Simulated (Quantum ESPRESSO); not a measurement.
**Monolayer T-TaS2, strain +2 %: surface electronic structure**

How far below the vacuum do the levels of monolayer T-TaS2, strain +2 % lie, and where along the normal do they sit? The plain 1×1 cell leaves out the charge-density wave that the real sheet forms. Spin–orbit coupling is left out of the bands unless a step names it.

Main program and level: Quantum ESPRESSO 7.5; DFT, PBEsol, plane waves, ultrasoft GBRV pseudopotentials, scalar-relativistic.

### 1. Set-up

The cell holds 3 atoms: 2 S and 1 Ta. Its edges and angles: a = 3.417 Å, b = 3.417 Å, c = 17.930 Å, α = 90.0°, β = 90.0°, γ = 120.0°. It derives from TaS2. How the cell was made: sheets cut from a layered crystal; 1 sheet; biaxial strain (%): 2. Regions: L1, 1 atom (1 S); L2, 1 atom (1 Ta); L3, 1 atom (1 S). Vacuum lies along c.

### 2. Relaxation

The cut or typed positions aren't at rest, and spectra shift with geometry, so the relaxation comes first. A dispersion term is on.

relax.in

```
&control
  calculation = 'relax'
  prefix = 'pes'
  outdir = './tmp'
  pseudo_dir = './pp'
  tprnfor = .true.
  nstep = 45
  forc_conv_thr = 0.00117
/
&system
  ibrav = 0
  nat = 3
  ntyp = 2
  ecutwfc = 40.0
  ecutrho = 200.0
  occupations = 'smearing'
  nbnd = 21
  smearing = 'fd'
  degauss = 0.00147
  nspin = 2
  starting_magnetization(2) = -0.046
  vdw_corr = 'dft-d3'
  dftd3_version = 4
/
&electrons
  conv_thr = 1.8e-08
  mixing_beta = 0.3
  electron_maxstep = 120
  mixing_mode = 'local-TF'
/
&ions
/
ATOMIC_SPECIES
S 32.0600 s_pbesol_v1.4.uspp.F.UPF
Ta 180.9479 ta_pbesol_v1.uspp.F.UPF
CELL_PARAMETERS angstrom
 3.417000000 0.000000000 0.000000000
 -1.708500000 2.959208805 0.000000000
 0.000000000 0.000000000 17.930000000
ATOMIC_POSITIONS crystal
S 0.333333333 0.666666667 0.581706637
Ta 0.000000000 0.000000000 0.500000000
S 0.666666667 0.333333333 0.418293363
K_POINTS automatic
6 6 1 0 0 0
```

On the command line:

```bash
> OMP_NUM_THREADS=1 mpirun -n 4 pw.x -nk 4 -in relax.in > relax.out
```

Log:

```text
Program PWSCF v.7.5 starts

     This program is part of the open-source Quantum ESPRESSO suite
     for quantum simulation of materials; please cite
         "P. Giannozzi et al., J. Phys.:Condens. Matter 21 395502 (2009);
         "P. Giannozzi et al., J. Phys.:Condens. Matter 29 465901 (2017);
         "P. Giannozzi et al., J. Chem. Phys. 152 154105 (2020);
          URL
     in publications or presentations arising from this work. More details at

     Parallel version (MPI & OpenMP), running on       4 processor cores
     Number of MPI processes:                 4
     Threads/MPI process:                     1

     MPI processes distributed on     1 nodes
     103085 MiB available memory on the printing compute node when the environment starts

     Current dimensions of program PWSCF are:
     Max number of different atomic species (ntypx) = 10
     Max number of k-points (npk) =  40000
     Max angular momentum in pseudopotentials (lmaxx) =  4
     Message from routine setup:
     using ibrav=0 with symmetry is DISCOURAGED, use correct ibrav instead

     K-points division:     npool     =       4
     Subspace diagonalization in iterative solution of the eigenvalue problem:
     a serial algorithm will be used

     G-vector sticks info
     --------------------
     sticks:   dense  smooth     PW     G-vecs:    dense   smooth      PW
     Sum         583     451    139                58659    41723    6981

     Using Slab Decomposition

     bravais-lattice index     =            0
     lattice parameter (alat)  =       6.4572  a.u.
     unit-cell volume          =    1223.4817 (a.u.)^3
     number of atoms/cell      =            3
     number of atomic types    =            2
     number of electrons       =        25.00
     number of Kohn-Sham states=           21
     kinetic-energy cutoff     =      40.0000  Ry
     charge density cutoff     =     200.0000  Ry
     scf convergence threshold =      1.8E-08
     mixing beta               =       0.3000
     number of iterations used =            8  local-TF  mixing
     energy convergence thresh.=      1.0E-04
     force convergence thresh. =      1.2E-03
     Exchange-correlation= SLA  PW   PSX  PSC
                           (   1   4  10   8   0   0   0)
     nstep                     =           45

     celldm(1)=   6.457194  celldm(2)=   0.000000  celldm(3)=   0.000000
     celldm(4)=   0.000000  celldm(5)=   0.000000  celldm(6)=   0.000000

     crystal axes: (cart. coord. in units of alat)
               a(1) = (   1.000000   0.000000   0.000000 )
               a(2) = (  -0.500000   0.866025   0.000000 )
               a(3) = (   0.000000   0.000000   5.247293 )

     reciprocal axes: (cart. coord. in units 2 pi/alat)
               b(1) = (  1.000000  0.577350 -0.000000 )
               b(2) = (  0.000000  1.154701  0.000000 )
               b(3) = (  0.000000 -0.000000  0.190574 )

     PseudoPot. # 1 for S  read from file:
     ./pp/s_pbesol_v1.4.uspp.F.UPF
     Pseudo is Ultrasoft + core correction, Zval =  6.0
     Generated by new atomic code, or converted to UPF format
     Using radial grid of  907 points,  6 beta functions with:
                l(1) =   0
                l(2) =   0
                l(3) =   1
                l(4) =   1
                l(5) =   2
                l(6) =   2
     Q(r) pseudized with  8 coefficients,  rinner =    1.300   1.300   1.300
                                                       1.300   1.300

     PseudoPot. # 2 for Ta read from file:
     ./pp/ta_pbesol_v1.uspp.F.UPF
     Pseudo is Ultrasoft + core correction, Zval = 13.0
     Generated by new atomic code, or converted to UPF format
     Using radial grid of  921 points,  7 beta functions with:
                l(1) =   0
                l(2) =   0
                l(3) =   1
                l(4) =   1
                l(5) =   2
                l(6) =   2
                l(7) =   3
     Q(r) pseudized with  6 coefficients,  rinner =    1.300   1.300   1.300
                                                       1.300   1.300   1.300
                                                       1.300

     atomic species   valence    mass     pseudopotential
     S                 6.00    32.06000     S ( 1.00)
     Ta               13.00   180.94790     Ta( 1.00)

     Starting magnetic structure
     atomic species   magnetization
     S               0.000
     Ta             -0.046

     12 Sym. Ops., with inversion, found

   Cartesian axes

     site n.     atom                  positions (alat units)
         1        S      tau(   1) = (  -0.0000000   0.5773503   3.0523851  )
         2        Ta     tau(   2) = (   0.0000000   0.0000000   2.6236465  )
         3        S      tau(   3) = (   0.5000000   0.2886751   2.1949078  )

     --------------------------------------------
     DFT-D3 Dispersion Correction (3-body terms):
     --------------------------------------------
       Reference C6 values for interpolation:

         atom   Coordination number   C6
         S          0.000           268.01
         S          0.995           261.99
         S          1.990           251.62
         Ta         0.000          2327.65
         Ta         1.946          1319.50
         Ta         2.899           917.54

       Values used:

         atom   Coordination number  R0_AB[au]  C6      C8
         S          3.311            3.128    251.62  12327.25
         Ta         9.562            3.872    917.54 163439.10
         S          3.311            3.128    251.62  12327.25

         Molecular C6 ( Ry / a.u.^6 ) =      3830.07

     number of k points=     7  Fermi-Dirac smearing, width (Ry)=  0.0015
                       cart. coord. in units 2pi/alat
        k(    1) = (   0.0000000   0.0000000   0.0000000), wk =   0.0277778
        k(    2) = (   0.0000000   0.1924501   0.0000000), wk =   0.1666667
        k(    3) = (   0.0000000   0.3849002   0.0000000), wk =   0.1666667
        k(    4) = (   0.0000000  -0.5773503   0.0000000), wk =   0.0833333
        k(    5) = (   0.1666667   0.2886751   0.0000000), wk =   0.1666667
        k(    6) = (   0.1666667   0.4811252   0.0000000), wk =   0.3333333
        k(    7) = (   0.3333333   0.5773503   0.0000000), wk =   0.0555556

     Dense  grid:    58659 G-vectors     FFT dimensions: (  30,  30, 160)

     Smooth grid:    41723 G-vectors     FFT dimensions: (  25,  25, 144)

     Estimated max dynamical RAM per process >     157.59 MB

     Estimated total dynamical RAM >     544.43 MB
     Generating pointlists ...
[...]
absolute magnetization    =     0.00 Bohr mag/cell

     iteration # 11     ecut=    40.00 Ry     beta= 0.30
     Davidson diagonalization with overlap
     ethr =  1.61E-08,  avg # of iterations =  3.4

     negative rho (up, down):  4.759E-02 4.759E-02

     total cpu time spent up to now is      172.8 secs

     total energy              =    -190.05214539 Ry
     estimated scf accuracy    <       0.00000117 Ry

     total magnetization       =    -0.00 Bohr mag/cell
     absolute magnetization    =     0.00 Bohr mag/cell

     iteration # 12     ecut=    40.00 Ry     beta= 0.30
     Davidson diagonalization with overlap
     ethr =  4.68E-09,  avg # of iterations =  4.5

     negative rho (up, down):  4.758E-02 4.759E-02

     total cpu time spent up to now is      176.3 secs

     total energy              =    -190.05214547 Ry
     estimated scf accuracy    <       0.00000013 Ry

     total magnetization       =    -0.00 Bohr mag/cell
     absolute magnetization    =     0.00 Bohr mag/cell

     iteration # 13     ecut=    40.00 Ry     beta= 0.30
     Davidson diagonalization with overlap
     ethr =  5.25E-10,  avg # of iterations =  1.9

     negative rho (up, down):  4.759E-02 4.758E-02

     total cpu time spent up to now is      179.3 secs

     total energy              =    -190.05214550 Ry
     estimated scf accuracy    <       0.00000005 Ry

     total magnetization       =    -0.00 Bohr mag/cell
     absolute magnetization    =     0.00 Bohr mag/cell

     iteration # 14     ecut=    40.00 Ry     beta= 0.30
     Davidson diagonalization with overlap
     ethr =  2.11E-10,  avg # of iterations =  2.1

     negative rho (up, down):  4.758E-02 4.758E-02

     total cpu time spent up to now is      182.5 secs

     total energy              =    -190.05214552 Ry
     estimated scf accuracy    <       0.00000004 Ry

     total magnetization       =     0.00 Bohr mag/cell
     absolute magnetization    =     0.00 Bohr mag/cell

     iteration # 15     ecut=    40.00 Ry     beta= 0.30
     Davidson diagonalization with overlap
     ethr =  1.59E-10,  avg # of iterations =  1.0

     negative rho (up, down):  4.759E-02 4.759E-02

     total cpu time spent up to now is      185.4 secs

     total energy              =    -190.05214552 Ry
     estimated scf accuracy    <          2.0E-09 Ry

     total magnetization       =    -0.00 Bohr mag/cell
     absolute magnetization    =     0.00 Bohr mag/cell

     iteration # 16     ecut=    40.00 Ry     beta= 0.30
     Davidson diagonalization with overlap
     ethr =  7.83E-12,  avg # of iterations =  3.9

     negative rho (up, down):  4.759E-02 4.759E-02

     total cpu time spent up to now is      189.1 secs

     total energy              =    -190.05214552 Ry
     estimated scf accuracy    <          5.7E-10 Ry

     total magnetization       =    -0.00 Bohr mag/cell
     absolute magnetization    =     0.00 Bohr mag/cell

     iteration # 17     ecut=    40.00 Ry     beta= 0.30
     Davidson diagonalization with overlap
     ethr =  2.28E-12,  avg # of iterations =  1.9

     negative rho (up, down):  4.759E-02 4.759E-02

     Magnetic moment per site  (integrated on atomic sphere of radius R)
     atom   1 (R=0.297)  charge=  4.2907  magn= -0.0000
     atom   2 (R=0.297)  charge=  9.5344  magn= -0.0000
     atom   3 (R=0.297)  charge=  4.2907  magn= -0.0000

     total cpu time spent up to now is      191.7 secs

     End of self-consistent calculation

 ------ SPIN UP ------------

[...]
k = 0.0000-0.5774 0.0000 (  5190 PWs)   bands (ev):

[...]
k = 0.1667 0.4811 0.0000 (  5197 PWs)   bands (ev):

[...]
k = 0.3333 0.5774 0.0000 (  5214 PWs)   bands (ev):

[...]
4.1853   6.3815   8.0934   8.0934   8.1243

 ------ SPIN DOWN ----------

          k = 0.0000 0.0000 0.0000 (  5289 PWs)   bands (ev):

[...]
3.9829   4.1283   4.5400   4.9060   5.1108

          k = 0.0000 0.1925 0.0000 (  5255 PWs)   bands (ev):

[...]
3.8914   4.7627   5.1471   5.6628   6.4976

          k = 0.0000 0.3849 0.0000 (  5225 PWs)   bands (ev):

[...]
4.2329   5.4938   6.1266   6.1968   6.7957

          k = 0.0000-0.5774 0.0000 (  5190 PWs)   bands (ev):

   -68.9749 -35.6526 -35.4683 -35.3593 -13.4125 -12.7375  -6.8733  -4.8977
    -4.3583  -4.1456  -2.9283  -2.2645  -1.0584   2.0976   2.5542   4.5098
     4.6226   4.7841   6.0452   6.9875   8.1740

          k = 0.1667 0.2887 0.0000 (  5239 PWs)   bands (ev):

   -68.9786 -35.5526 -35.4594 -35.3767 -13.8123 -13.1938  -5.3308  -5.2081
    -4.6687  -3.6740  -3.3111  -2.1297   0.2151   0.7064   2.1617   3.2184
     4.0855   5.7014   6.1495   6.6503   7.0623

          k = 0.1667 0.4811 0.0000 (  5197 PWs)   bands (ev):

   -68.9749 -35.6219 -35.5001 -35.3593 -13.2596 -12.9255  -6.2675  -5.2381
    -4.2588  -4.0128  -3.6548  -2.9015   0.0909   1.5446   2.3184   3.5844
     5.1337   5.9733   6.4370   7.3022   7.7802

          k = 0.3333 0.5774 0.0000 (  5214 PWs)   bands (ev):

   -68.9737 -35.5799 -35.5799 -35.3534 -12.9471 -12.9471  -5.5993  -5.4034
    -5.4034  -3.6907  -3.6907  -3.5058   0.9521   1.5785   1.5785   4.1853
     4.1853   6.3815   8.0934   8.0934   8.1243

     the Fermi energy is     0.0430 ev

!    total energy              =    -190.05214552 Ry
     estimated scf accuracy    <          7.1E-11 Ry
     smearing contrib. (-TS)   =      -0.00028238 Ry
     internal energy E=F+TS    =    -190.05186314 Ry

     The total energy is F=E-TS. E is the sum of the following terms:
     one-electron contribution =    -769.21663649 Ry
     hartree contribution      =     384.42004730 Ry
     xc contribution           =     -58.71894697 Ry
     ewald contribution        =     253.51193455 Ry
     DFT-D3 Dispersion         =      -0.04826153 Ry

     total magnetization       =    -0.00 Bohr mag/cell
     absolute magnetization    =     0.00 Bohr mag/cell

     convergence has been achieved in  17 iterations

     negative rho (up, down):  4.759E-02 4.759E-02

     Forces acting on atoms (cartesian axes, Ry/au):

     atom    1 type  1   force =     0.00000000    0.00000000    0.00003240
     atom    2 type  2   force =     0.00000000    0.00000000    0.00000000
     atom    3 type  1   force =    -0.00000000   -0.00000000   -0.00003240

     Total force =     0.000046     Total SCF correction =     0.000002
     Energy error            =      2.1E-05 Ry
     Gradient error          =      3.2E-05 Ry/Bohr

     bfgs converged in   4 scf cycles and   3 bfgs steps
     (criteria: energy <  1.0E-04 Ry, force <  1.2E-03 Ry/Bohr)

     End of BFGS Geometry Optimization

     Final energy             =    -190.0521455217 Ry

     File ./tmp/pes.bfgs deleted, as requested
Begin final coordinates

ATOMIC_POSITIONS (crystal)
S                0.3333333330        0.6666666670        0.5824439418
Ta               0.0000000000        0.0000000000        0.5000000000
S                0.6666666670        0.3333333330        0.4175560582
End final coordinates

     XML data file, charge density, pseudopotentials, collected wavefunctions

     Called by init_run:

     Called by electrons:

     Called by c_bands:

     Called by *egterg:

     Called by h_psi:
                                        0.00s GPU  (    1003 calls)

     General routines

     Parallel routines

=------------------------------------------------------------------------------=
   JOB DONE.
=------------------------------------------------------------------------------=
Note: The following floating-point exceptions are signalling: IEEE_UNDERFLOW_FLAG IEEE_DENORMAL
Note: The following floating-point exceptions are signalling: IEEE_UNDERFLOW_FLAG IEEE_DENORMAL
Note: The following floating-point exceptions are signalling: IEEE_UNDERFLOW_FLAG IEEE_DENORMAL
Note: The following floating-point exceptions are signalling: IEEE_UNDERFLOW_FLAG IEEE_DENORMAL
```

The job ended after 3.2 min (4 MPI ranks of Intel Xeon at 2.50GHz (Skylake/Cascade Lake), shared host).

Step by step:

```
step  energy less that of the first step (eV)  largest force (eV/Å)
   1                                   0.0000                0.2064
   2                                  -0.0015                0.1402
   3                                  -0.0024                0.0671
   4                                  -0.0027                0.0008
   5                                  -0.0027                0.0008
```

The atoms that moved most (Å):

| atom | dx | dy | dz | length |
| --- | --- | --- | --- | --- |
| S1 | 0.000 | 0.000 | 0.013 | 0.013 |
| S3 | 0.000 | 0.000 | -0.013 | 0.013 |

The relaxed structure:

```xyz
3
Lattice="3.4170 0.0000 0.0000 -1.7085 2.9592 0.0000 0.0000 0.0000 17.9300" Properties=species:S:1:pos:R:3
S     0.0000    1.9728   10.4432
Ta    0.0000    0.0000    8.9650
S     1.7085    0.9864    7.4868
```

Numbers from this step:

| Quantity | Value |
| --- | --- |
| free energy | -2585.7912 eV |
| Fermi energy | 0.04297 eV |

The relaxation ends 0.9 meV an atom lower, with a largest force of 8.3e-4 eV/Å.

(Continued in part 2 of 4.)

[Logs are printed without paths, hosts, clocks, repeated set-up lines and the standing remarks that a program may print on its own settings, such as how far it seeks lower states.]

[Hosts, paths, dates, database ids (printed as entryN), source tags and the programs' standing remarks are cut or masked in the printed files.]

[Maps of the electrostatic potential energy from the unnamed code leave out the sawtooth potential of an applied field or a dipole correction, so their vacuum need not be flat; work functions include it.]
